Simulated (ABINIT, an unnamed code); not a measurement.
WS2 (Tungstenite), treated twice.

The database entry behind the starting cell differs from later determinations by our own check (an axis about 1.4 % long against later determinations), so it need not match the best structure at ambient conditions.

The structure is hexagonal, space group P6_3/mmc (No. 194). Conventional cell: a = 3.180 Å, b = 3.180 Å, c = 12.500 Å, α = 90.00°, β = 90.00°, γ = 120.00°. Nearest to W lie 6 S at 2.41 Å. Nearest to S lie 3 W at 2.41 Å. Farther neighbours and most contacts between anions are not listed.

```
W S
1.0
     3.18000    0.00000    0.00000
    -1.59000    2.75396    0.00000
     0.00000    0.00000   12.50000
W S
2 4
Direct
  0.33333 0.66667 0.25000
  0.66667 0.33333 0.75000
  0.33333 0.66667 0.62500
  0.66667 0.33333 0.12500
  0.33333 0.66667 0.87500
  0.66667 0.33333 0.37500
```

The cell and positions come from the Crystallography Open Database and are kept as given unless a step says otherwise. Spin-orbit coupling is left out unless a run names it.

The first (ABINIT, G0W0 on PBE, norm-conserving files, 3×3×1 mesh, 127 bands, screening to 114.3 eV, Godby-Needs plasmon pole) moved the gap on the mesh from 1.17 eV to 1.88 eV.

What gap does the second give (ABINIT, G0W0 on PBE, norm-conserving files, 3×3×1 mesh, 127 bands, screening to 114.3 eV, Hybertsen-Louie plasmon pole)?

1.96 eV, that is +0.08 eV from the first. These two treatments agree here; that need not hold for other pole counts or grids.

In the G0W0 run levels were corrected at 2 k points alone, so a gap called «on the mesh» is the least over those, and an edge elsewhere would be missed.

A denser mesh or path gives a starting gap of 1.05 eV: the GW mesh misses a band edge, so its gaps are not the fundamental one.

Measured cost of this study's runs, whether or not they are used above (ABINIT, PBE, WS2, 6 atoms, cutoff 31 Ha), all on 4 MPI ranks of Arm Neoverse V2, shared host:

| run | k-mesh | bands | screening cutoff | frequencies | runs | wall time |
| --- | --- | --- | --- | --- | --- | --- |
| SCF | 6×6×2 | – | – | – | 1 | 31 s |
| states at fixed density | 3×3×1 | 300 | – | – | 1 | 89 s |
| screening | 3×3×1 | 127 | 4.2 Ha | plasmon pole | 1 | 22 s |
| G0W0 self-energy | 3×3×1 | 127 | 4.2 Ha | plasmon pole | 2 | 6.8 to 7 s each |

Each time is that of one step. Some steps read the files of earlier runs, which need not all be listed here.

[Paths, hosts, dates, memory and timing lines, banners, echoed tables and standing remarks are left out of the program output.]

[Logs are printed without paths, hosts, clocks, repeated set-up lines and the standing remarks that a program may print on its own settings, such as how far it seeks lower states.]

[Runs of the session that timed out or met a known fault of the program may be left out.]

[Hosts, paths, dates, database ids (printed as entryN), source tags and the programs' standing remarks are cut or masked in the printed files.]

[G0W0 gaps are taken among the corrected bands and points alone; a level outside them can change the order at an edge.]

[Where the unnamed code stands beside ABINIT at settings called matched, ABINIT's density can come from a denser mesh and the files from another edition; pairs whose starting gaps differed by over 0.03 eV were left out, so agreement reads better than it is.]
